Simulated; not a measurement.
Rows from a G0W0 calculation on HfO2 (P4_2/nmc) (G0W0 on PBE, plane waves, PAW; PAW set soft_1; 6×6×4 mesh, 518 empty bands, screening to 230 eV, PAW set soft_1 files), in eV. Spin-orbit coupling is left out.

```csv
row,k,band,start,Σx,Σc at the solution,Vxc
A,"(0.000, 0.000, -0.500)",c1,19.423,-11.476,-5.385,-17.647
B,Γ,c2,18.769,-11.258,-5.094,-17.074
C,Γ,c1,18.752,-10.642,-4.828,-16.119
D,Γ,v1,13.911,-26.391,4.233,-21.267
E,"(0.000, 0.000, -0.500)",v1,13.980,-26.427,4.231,-21.323
```

**Question.** Give the quasiparticle energies and the shift of each level.

The quasiparticle equation reads E = start + Σx + Σc(E) − Vxc.

```csv
row,E (eV),shift (eV)
A,20.208,+0.785
B,19.491,+0.722
C,19.401,+0.649
D,13.020,−0.891
E,13.107,−0.873
```

Limits: not at the basis limit; no spin-orbit coupling.

Measured cost of this study's runs, whether or not they are used above (HfO2, 6 atoms), all on 1 × NVIDIA H100 80GB HBM3 (shared by up to 6 runs) with 2 threads of AMD EPYC 7R13 (Zen 3), shared host:

| run | level | k-mesh | cutoff | empty bands | screening cutoff | frequencies | runs | wall time |
| --- | --- | --- | --- | --- | --- | --- | --- | --- |
| SCF and bands | PBE | 6×6×4 | 420 eV | – | – | – | 1 | 7.2 s |
| G0W0 | PBE | 4×4×2 to 6×6×4 | 420 eV to 930 eV | 85 to 518 | 69 eV to 230 eV | contour deformation; plasmon pole | 7 | 14 s to 2.5 min each |
| SCF and bands | HSE06 | 4×4×4 | 420 eV | – | – | – | 1 | 14 s |
| SCF and bands | r2SCAN | 6×6×4 | 500 eV | – | – | – | 1 | 4 s |
| SCF and bands | PBE, spin-orbit | 6×6×4 | 420 eV | – | – | – | 1 | 7.8 s |
| G0W0 | HSE06 | 6×6×4 | 420 eV | 241 | 138 eV | contour deformation | 1 | 1.9 min |
| SCF and optical response | PBE | 6×6×4 | 420 eV | – | – | – | 1 | 19 s |
| dielectric response | PBE | 6×6×4 | 420 eV | – | – | – | 1 | 27 s |
| G0W0 (altered settings) | PBE | 4×4×4 | 420 eV | 148 | 100 eV | contour deformation | 1 | 8.9 s |
| SCF and bands | PBE0 | 4×4×4 | 420 eV | – | – | – | 1 | 19 s |
| SCF and bands | LDA | 6×6×4 | 420 eV | – | – | – | 1 | 4.1 s |
| G0W0 | LDA | 6×6×4 | 420 eV | 241 | 138 eV | contour deformation | 1 | 44 s |
| SCF and bands | dielectric-dependent PBE0 | 4×4×4 | 420 eV | – | – | – | 1 | 33 s |

[Paths, hosts, dates, memory and timing lines, banners, echoed tables and standing remarks are left out of the program output.]

[Logs are printed without paths, hosts, clocks, repeated set-up lines and the standing remarks that a program may print on its own settings, such as how far it seeks lower states.]

[Runs of the session that timed out or met a known fault of the program may be left out.]

[Cells called generated may have been cut or substituted from an entry of the Crystallography Open Database or the Materials Project.]

[Hosts, paths, dates, database ids (printed as entryN), source tags and the programs' standing remarks are cut or masked in the printed files.]
